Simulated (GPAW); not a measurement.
# Bands by layer and vacuum level of monolayer T-CdI2, part 2 of 4

Aim: the bands that angle-resolved photoemission would see on monolayer T-CdI2, and the vacuum level. Spin–orbit coupling is left out of the bands unless a step names it.

GPAW 26.7.0; DFT, PBEsol, PAW datasets of GPAW, plane waves, scalar-relativistic.

So far: The starting structure; The crystal that the slab is cut from.

## 3. Relaxation

System of this step: CdI2. The cell holds 3 atoms: 2 I and 1 Cd. Cell: a = 4.332 Å, b = 4.332 Å, c = 18.456 Å, α = 90.0°, β = 90.0°, γ = 120.0°. It derives from CdI2. How the cell was made: sheets cut from a layered crystal; 1 sheet. Regions: L1, 1 atom (1 I); L2, 1 atom (1 Cd); L3, 1 atom (1 I). Vacuum lies along c.

Levels and vacuum steps follow bond lengths, so the atoms are relaxed first.

The input, run.py:

```python
import json
import numpy as np
from ase import Atoms
from ase.parallel import paropen
from gpaw import GPAW, PW, FermiDirac, Mixer, MixerDif, setup_paths
from ase.constraints import FixAtoms
from ase.optimize import BFGS

setup_paths.insert(0, '.')
atoms = Atoms(['I', 'Cd', 'I'],
              cell=[[4.332252, 0.0, 0.0], [-2.166126, 3.75184, 0.0], [0.0, 0.0, 18.455957]],
              scaled_positions=[[0.0, 0.0, 0.593627], [0.333333, 0.666667, 0.499993], [0.666667, 0.333333, 0.406373]],
              pbc=(True, True, True))
params = dict(mode=PW(420),
              xc='PBEsol',
              kpts={'size': (6, 6, 1), 'gamma': True},
              occupations=FermiDirac(0.02),
              nbands=-8,
              maxiter=200,
              txt='gs.txt',
              mixer=Mixer(0.05, 8, 80))
atoms.calc = calc = GPAW(**params)
opt = BFGS(atoms, trajectory='relax.traj', logfile='relax.log')
done = opt.run(fmax=0.03, steps=45)
atoms.get_potential_energy()
ef = calc.get_fermi_level()
nk, ns = len(calc.get_ibz_k_points()), calc.get_number_of_spins()
out = dict(free=atoms.get_potential_energy(force_consistent=True), ef=ef, nel=calc.get_number_of_electrons(), cell=atoms.cell[:], frac=atoms.get_scaled_positions(wrap=False),
           eig=[[calc.get_eigenvalues(k, s) for k in range(nk)] for s in range(ns)], forces=atoms.get_forces(apply_constraint=False), done=bool(done))
out['v'] = calc.get_electrostatic_potential().mean(axis=(0, 1))
with paropen('out.json', 'w') as f:
    json.dump(out, f, default=lambda a: a.tolist())
```

Run with:

```
$ gpaw-setup -f PBEsol I > setup.log
$ gpaw-setup -f PBEsol Cd > setup.log
$ OMP_NUM_THREADS=1 mpirun -n 4 gpaw python run.py > run.log
```

Numbers of over 12 decimals in the logs are rounded to 6 here.

Output:

```text
__  _  _
 | _ |_)|_||  |
 |__||  | ||/\| - 26.7.0

units:  Angstrom and eV
cores:  4
OpenMP: True

Versions:

Paths:

Git-hashes:

OMP_NUM_THREADS: 1

Environment variables:
  GPAW_CPUPY:          False
  GPAW_DEBUG:          False
  GPAW_MPI_BACKEND:    cgpaw
  GPAW_MPI_OPTIONS:    None
  GPAW_NO_C_EXTENSION: False
  GPAW_NO_GPU_MPI:     False
  GPAW_TRACE:          False
  GPAW_USE_GPUS:       False

Input parameters:
  mode=PW(ecut=420.0),
  kpts=MonkhorstPack(size=(6, 6, 1), gamma=True),
  maxiter=200,
  mixer=Pulay(name='pulay', nmaxold=8, beta=0.05, weight=80, sigma=0.015, g_ss=None),
  nbands=-8,
  occupations=Occupations(name='fermi-dirac', width=0.02, fixmagmom=False),
  xc=XC(name='PBEsol')

Diagonalizing LCAO Hamiltonian
Converting LCAO to pw mode

       I
         Cd

             I

Atoms  # Å, Bohr magnetons
|   | symbol |         x |        y |         z |    initial magnetic moments |
|---|--------|-----------|----------|-----------|-----------------------------|
| 0 |      I |  0.000000 | 0.000000 | 10.955954 | ( 0.0000,  0.0000,  0.0000) |
| 1 |     Cd | -0.000002 | 2.501228 |  9.227849 | ( 0.0000,  0.0000,  0.0000) |
| 2 |      I |  2.166128 | 1.250612 |  7.500003 | ( 0.0000,  0.0000,  0.0000) |

Unit cell  # Å
| periodic |         x |        y |         z |   lengths |     angles |
|----------|-----------|----------|-----------|-----------|------------|
|      yes |  4.332252 | 0.000000 |  0.000000 |  4.332252 |  90.000000 |
|      yes | -2.166126 | 3.751840 |  0.000000 |  4.332252 |  90.000000 |
|      yes |  0.000000 | 0.000000 | 18.455957 | 18.455957 | 120.000002 |

Number of symmetries: 1
Symmetry operations  # r_c * U_cc + t_c -> r_c
|   | kind |            matrix            |
|---|------|------------------------------|
| 0 |  E   |  1, 0, 0,  0, 1, 0,  0, 0, 1 |

BZ-sampling:
  Number of BZ points: 36
  Number of IBZ points: 20

  Monkhorst-Pack size: [6, 6, 1]
  Monkhorst-Pack shift: [0.083333, 0.083333, 0.0]

K-points  # in reciprocal-cell coordinates
|     |                                coordinates |     weight |
|-----|--------------------------------------------|------------|
|   0 | (  0.00000000,   0.00000000,   0.00000000) | 0.02777778 |
|   1 | (  0.00000000,   0.16666667,   0.00000000) | 0.05555556 |
|   2 | (  0.00000000,   0.33333333,   0.00000000) | 0.05555556 |
|   3 | (  0.00000000,   0.50000000,   0.00000000) | 0.02777778 |
|   4 | (  0.16666667,  -0.33333333,   0.00000000) | 0.05555556 |
|   5 | (  0.16666667,  -0.16666667,   0.00000000) | 0.05555556 |
|   6 | (  0.16666667,   0.00000000,   0.00000000) | 0.05555556 |
|   7 | (  0.16666667,   0.16666667,   0.00000000) | 0.05555556 |
|   8 | (  0.16666667,   0.33333333,   0.00000000) | 0.05555556 |
|   9 | (  0.16666667,   0.50000000,   0.00000000) | 0.05555556 |
| ... |                                            |            |
|  19 | (  0.50000000,   0.50000000,   0.00000000) | 0.02777778 |

Plane wave coefficients: 5899
Cutoff: 420.0 eV

Spin-components: 1 (collinear spins)
Bands:           21
Projectors:      16
Spin-degeneracy: 2
Datatype:        complex128

  Storage: CPU
  Wave functions: 39_641_280 bytes (9_910_320 per core)
  Projectors: 43_416_640 bytes (10_854_160 per core)

Parallelization:
  kpt:    4
  domain: 1
  band:   1

Density:
  Valence electrons: 26.0
  Components: 1
  Grid points: [21 21 90]
  Charge: 0.0  # |e|

Potential:
  Grid points: [21 21 90]

species:
  I:
    name:    Iodine
    Z:       53.0
    valence: 7
    core:    46
    charge:  0.0  # [|e|]
    compensation charges:
      type: gauss
      rc: 0.37  # [Å]
      lmax: 2
    cutoffs:
      filter: 2.06  # [Å]
      core: 2.90  # [Å]
    projectors
    | kind |    occ | energy [eV] | rcut [Å] |
    |------|--------|-------------|----------|
    |   5s |  2.000 |     -17.423 |    1.164 |
    |   5p |  5.000 |      -7.100 |    1.164 |
    |    s |        |       9.788 |    1.164 |
    |    p |        |      20.112 |    1.164 |
    |    d |        |       0.000 |    1.164 |

    Using partial waves for I as LCAO basis

  Cd:
    name:    Cadmium
    Z:       48.0
    valence: 12
    core:    36
    charge:  0.0  # [|e|]
    compensation charges:
      type: gauss
      rc: 0.38  # [Å]
      lmax: 2
    cutoffs:
      filter: 2.12  # [Å]
      core: 2.62  # [Å]
    projectors
    | kind |    occ | energy [eV] | rcut [Å] |
    |------|--------|-------------|----------|
    |   5s |  2.000 |      -5.696 |    1.191 |
    |   5p |  0.000 |      -1.145 |    1.228 |
    |   4d | 10.000 |     -11.735 |    1.164 |
    |    s |        |      21.516 |    1.191 |
    |    p |        |      26.066 |    1.228 |
    |    d |        |      15.476 |    1.164 |

    Using partial waves for Cd as LCAO basis

Reference energy: -539022.310916  # eV

eigensolver:
  PPCG
  Converge bands: occupied
  niter=2

density mixing:
  Pulay-Mixer
  Linear mixing parameters: 0.05
  Old densities: 8
  Fourier metric: weight=80, sigma=0.015

occupation numbers:
  Fermi-Dirac:
    width: 0.0200  # eV

poisson solver:
  ecut: 3360.0  # eV

xc functional:
  name: PBEsol with 2 nearest neighbor stencil

Initialization done in: 0.765 s

convergence criteria:
- Maximum [total energy] change in last 3 cyles: 0.0005 eV / valence electron
- Maximum integral of absolute [dens]ity change: 0.0001 electrons / valence electron
- Maximum integral of absolute [eigenst]ate change: 4e-08 eV^2 / valence electron
maximum number of iterations: 200

SCF iterations
|iter     |     time |      energy | eigst |  dens |
|---------|----------|-------------|-------|-------|
|iter:   1|       0s |   -6.731049 | -0.92 |       |
|iter:   2|       1s |   -6.648574 | -2.62 | -1.33 |
|iter:   3|       1s |   -6.414182 | -1.83 | -1.37 |
|iter:   4|       2s |   -6.394606 | -3.16 | -1.55 |
|iter:   5|       3s |   -6.385068 | -3.44 | -1.69 |
|iter:   6|       4s |   -6.382685c| -4.12 | -2.07 |
|iter:   7|       5s |   -6.382442c| -4.77 | -2.69 |
|iter:   8|       6s |   -6.382335c| -5.47 | -2.84 |
|iter:   9|       7s |   -6.382320c| -6.19 | -3.21 |
|iter:  10|       8s |   -6.382315c| -6.50 | -3.47 |
|iter:  11|       9s |   -6.382315c| -7.49c| -4.10c|

Converged in 11 steps
SCF loop duration: 10.021 s (0.911 s/step)
Energy contributions relative to reference atoms: (reference = -539022.310916)

Energy contributions:
  Kinetic:          14.823410
  Coulomb:         -13.865632
  Zero:              0.115649
  External:          0.000000
  Xc:               -7.455741
  Entropy:          -0.000000
  Spinorbit:         0.000000
  ----------------------------
[...]
|iter:   5|      14s |   -6.385540c| -7.06 | -3.98 |
|iter:   6|      14s |   -6.385538c| -7.32 | -3.91 |
|iter:   7|      15s |   -6.385538c| -7.85c| -4.29c|

Converged in 7 steps
SCF loop duration: 5.846 s (0.835 s/step)
Energy contributions relative to reference atoms: (reference = -539022.310916)

Energy contributions:
  Kinetic:          14.979539
  Coulomb:         -13.983548
  Zero:              0.112613
  External:          0.000000
  Xc:               -7.494142
  Entropy:          -0.000000
  Spinorbit:         0.000000
  ----------------------------
  Free energy:      -6.385538
  Extrapolated:     -6.385538

dipole moment: (-10.295344, -18.613197, -0.001475)  # |e|*Ang

Fermi level: -1.481
Eigenvalues  # (at kpt = [0.000, 0.000, 0.000])
| band index |      eig [eV] | occ [0-2] |
|------------|---------------|-----------|
[...]
|        ... |               |           |
[...]
Gap: 2.435 eV
Transition (v -> c):
  (s=0, k=0, n=12, [0.00, 0.00, 0.00]) -> (s=0, k=19, n=13, [0.50, 0.50, 0.00])
Direct/indirect transitions are different
Direct gap: 2.596 eV
Transition at: (s=0, k=19, n=12, [0.50, 0.50, 0.00])

Forces  # eV/Ang
|        x |        y |        z |
|----------|----------|----------|
| -0.00000 |  0.00000 | -0.32559 |  # I    0
|  0.00000 | -0.00000 |  0.00068 |  # Cd   1
| -0.00000 |  0.00000 |  0.32568 |  # I    2

Force computation time: 0.078  # s

       I
         Cd

             I

Atoms  # Å, Bohr magnetons
|   | symbol |         x |        y |         z |    initial magnetic moments |
|---|--------|-----------|----------|-----------|-----------------------------|
| 0 |      I | -0.000001 | 0.000001 | 10.834466 | ( 0.0000,  0.0000,  0.0000) |
| 1 |     Cd | -0.000001 | 2.501227 |  9.228109 | ( 0.0000,  0.0000,  0.0000) |
| 2 |      I |  2.166128 | 1.250612 |  7.621543 | ( 0.0000,  0.0000,  0.0000) |

Unit cell  # Å
| periodic |         x |        y |         z |   lengths |     angles |
|----------|-----------|----------|-----------|-----------|------------|
|      yes |  4.332252 | 0.000000 |  0.000000 |  4.332252 |  90.000000 |
|      yes | -2.166126 | 3.751840 |  0.000000 |  4.332252 |  90.000000 |
|      yes |  0.000000 | 0.000000 | 18.455957 | 18.455957 | 120.000002 |

Initialization done in: 0.205 s

convergence criteria:
- Maximum [total energy] change in last 3 cyles: 0.0005 eV / valence electron
- Maximum integral of absolute [dens]ity change: 0.0001 electrons / valence electron
- Maximum integral of absolute [eigenst]ate change: 4e-08 eV^2 / valence electron
maximum number of iterations: 200

SCF iterations
|iter     |     time |      energy | eigst |  dens |
|---------|----------|-------------|-------|-------|
|iter:   1|      16s |   -6.522580 | -1.97 |       |
|iter:   2|      17s |   -6.493767 | -3.79 | -1.76 |
|iter:   3|      18s |   -6.414098 | -2.79 | -1.84 |
|iter:   4|      19s |   -6.400865 | -3.79 | -2.30 |
|iter:   5|      20s |   -6.399274 | -4.23 | -2.49 |
|iter:   6|      21s |   -6.398601c| -4.40 | -2.57 |
|iter:   7|      22s |   -6.398558c| -5.72 | -3.10 |
|iter:   8|      22s |   -6.398525c| -5.62 | -3.13 |
|iter:   9|      23s |   -6.398523c| -7.20 | -3.65 |
|iter:  10|      24s |   -6.398520c| -7.12 | -3.72 |
|iter:  11|      25s |   -6.398520c| -7.50c| -4.37c|

Converged in 11 steps
SCF loop duration: 9.504 s (0.864 s/step)
Energy contributions relative to reference atoms: (reference = -539022.310916)

Energy contributions:
  Kinetic:          20.711582
  Coulomb:         -18.660771
  Zero:              0.108851
  External:          0.000000
  Xc:               -8.558184
  Entropy:          -0.000000
  Spinorbit:         0.000000
  ----------------------------
  Free energy:      -6.398520
  Extrapolated:     -6.398520

dipole moment: (32.254042, -18.621924, -0.000080)  # |e|*Ang

Fermi level: -1.481
Eigenvalues  # (at kpt = [0.000, 0.000, 0.000])
| band index |      eig [eV] | occ [0-2] |
|------------|---------------|-----------|
[...]
|        ... |               |           |
[...]
Gap: 2.637 eV
Transition (v -> c):
  (s=0, k=5, n=12, [0.17, -0.17, 0.00]) -> (s=0, k=19, n=13, [0.50, 0.50, 0.00])
Direct/indirect transitions are different
Direct gap: 2.740 eV
Transition at: (s=0, k=19, n=12, [0.50, 0.50, 0.00])

Forces  # eV/Ang
|        x |        y |        z |
|----------|----------|----------|
|  0.00000 | -0.00000 |  0.22690 |  # I    0
|  0.00000 | -0.00000 | -0.00074 |  # Cd   1
| -0.00000 |  0.00000 | -0.22743 |  # I    2

Force computation time: 0.076  # s

       I
         Cd

             I

Atoms  # Å, Bohr magnetons
|   | symbol |         x |        y |         z |    initial magnetic moments |
|---|--------|-----------|----------|-----------|-----------------------------|
| 0 |      I | -0.000001 | 0.000001 | 10.882400 | ( 0.0000,  0.0000,  0.0000) |
| 1 |     Cd | -0.000001 | 2.501227 |  9.228006 | ( 0.0000,  0.0000,  0.0000) |
| 2 |      I |  2.166128 | 1.250612 |  7.573591 | ( 0.0000,  0.0000,  0.0000) |

Unit cell  # Å
| periodic |         x |        y |         z |   lengths |     angles |
|----------|-----------|----------|-----------|-----------|------------|
|      yes |  4.332252 | 0.000000 |  0.000000 |  4.332252 |  90.000000 |
|      yes | -2.166126 | 3.751840 |  0.000000 |  4.332252 |  90.000000 |
|      yes |  0.000000 | 0.000000 | 18.455957 | 18.455957 | 120.000002 |

Initialization done in: 0.205 s

convergence criteria:
- Maximum [total energy] change in last 3 cyles: 0.0005 eV / valence electron
- Maximum integral of absolute [dens]ity change: 0.0001 electrons / valence electron
- Maximum integral of absolute [eigenst]ate change: 4e-08 eV^2 / valence electron
maximum number of iterations: 200

SCF iterations
|iter     |     time |      energy | eigst |  dens |
|---------|----------|-------------|-------|-------|
|iter:   1|      26s |   -6.428191 | -2.74 |       |
|iter:   2|      27s |   -6.423698 | -4.54 | -2.17 |
|iter:   3|      28s |   -6.411309 | -3.63 | -2.24 |
|iter:   4|      29s |   -6.409504 | -4.78 | -2.69 |
|iter:   5|      29s |   -6.408984c| -4.98 | -3.02 |
|iter:   6|      30s |   -6.408875c| -5.24 | -2.96 |
|iter:   7|      31s |   -6.408874c| -7.15 | -3.51 |
|iter:   8|      32s |   -6.408869c| -6.33 | -3.52 |
|iter:   9|      33s |   -6.408868c| -7.68c| -3.99 |
|iter:  10|      34s |   -6.408868c| -7.93c| -4.08c|

Converged in 10 steps
SCF loop duration: 9.073 s (0.907 s/step)
Energy contributions relative to reference atoms: (reference = -539022.310916)

Energy contributions:
  Kinetic:          18.154541
  Coulomb:         -16.570833
  Zero:              0.111042
  External:          0.000000
  Xc:               -8.103618
  Entropy:          -0.000000
  Spinorbit:         0.000000
  ----------------------------
  Free energy:      -6.408868
  Extrapolated:     -6.408868

dipole moment: (32.247238, -18.617822, 0.000532)  # |e|*Ang

Fermi level: -1.481
Eigenvalues  # (at kpt = [0.000, 0.000, 0.000])
| band index |      eig [eV] | occ [0-2] |
|------------|---------------|-----------|
[...]
|        ... |               |           |
[...]
|         13 |        -0.411 |     0.000 |
|         14 |         1.140 |     0.000 |
|         15 |         2.868 |     0.000 |
|         16 |         2.916 |     0.000 |
|         17 |         2.916 |     0.000 |
|         18 |         2.972 |     0.000 |
|         19 |         3.938 |     0.000 |
|         20 |         5.080 |     0.000 |

Gap: 2.560 eV
Transition (v -> c):
  (s=0, k=5, n=12, [0.17, -0.17, 0.00]) -> (s=0, k=19, n=13, [0.50, 0.50, 0.00])
Direct/indirect transitions are different
Direct gap: 2.688 eV
Transition at: (s=0, k=19, n=12, [0.50, 0.50, 0.00])

Forces  # eV/Ang
|        x |        y |        z |
|----------|----------|----------|
| -0.00000 |  0.00000 | -0.01060 |  # I    0
|  0.00000 | -0.00000 | -0.00035 |  # Cd   1
| -0.00000 |  0.00000 |  0.00932 |  # I    2

Force computation time: 0.078  # s
```

Elapsed: 38 s, on 4 MPI ranks of Arm Neoverse V2, shared host; 2.5 min of CPU time.

The steps of the relaxation:

| step | energy less that of the first step (eV) | largest force (eV/Å) |
| --- | --- | --- |
| 1 | 0.0000 | 0.3398 |
| 2 | -0.0032 | 0.3257 |
| 3 | -0.0162 | 0.2274 |
| 4 | -0.0266 | 0.0106 |

The atoms that moved most (Å):

| atom | dx | dy | dz | length |
| --- | --- | --- | --- | --- |
| I3 | 0.000 | 0.000 | 0.074 | 0.074 |
| I1 | 0.000 | 0.000 | -0.074 | 0.074 |

Final coordinates:

```xyz
3
Lattice="4.3323 0.0000 0.0000 -2.1661 3.7518 0.0000 0.0000 0.0000 18.4560" Properties=species:S:1:pos:R:3
I     0.0000    0.0000   10.8824
Cd    0.0000    2.5012    9.2280
I     2.1661    1.2506    7.5736
```

Numbers from this step:

| Item | Value |
| --- | --- |
| free energy | -6.409 eV |
| Fermi energy | -1.481 eV |
| gap on the k-mesh | 2.560 eV |
| ionisation potential, upper face | 6.477 eV |
| upper vacuum level less the lowest empty level (Kohn–Sham affinity) | 3.918 eV |
| ionisation potential, lower face | 6.477 eV |

The relaxation ends 8.9 meV an atom lower, with a reported largest force of 0.011 eV/Å.

(Continued in part 3 of 4.)

[Logs are printed without paths, hosts, clocks, repeated set-up lines and the standing remarks that a program may print on its own settings, such as how far it seeks lower states.]

[Hosts, paths, dates, database ids (printed as entryN), source tags and the programs' standing remarks are cut or masked in the printed files.]

[Maps of the electrostatic potential energy from the unnamed code leave out the sawtooth potential of an applied field or a dipole correction, so their vacuum need not be flat; work functions include it.]
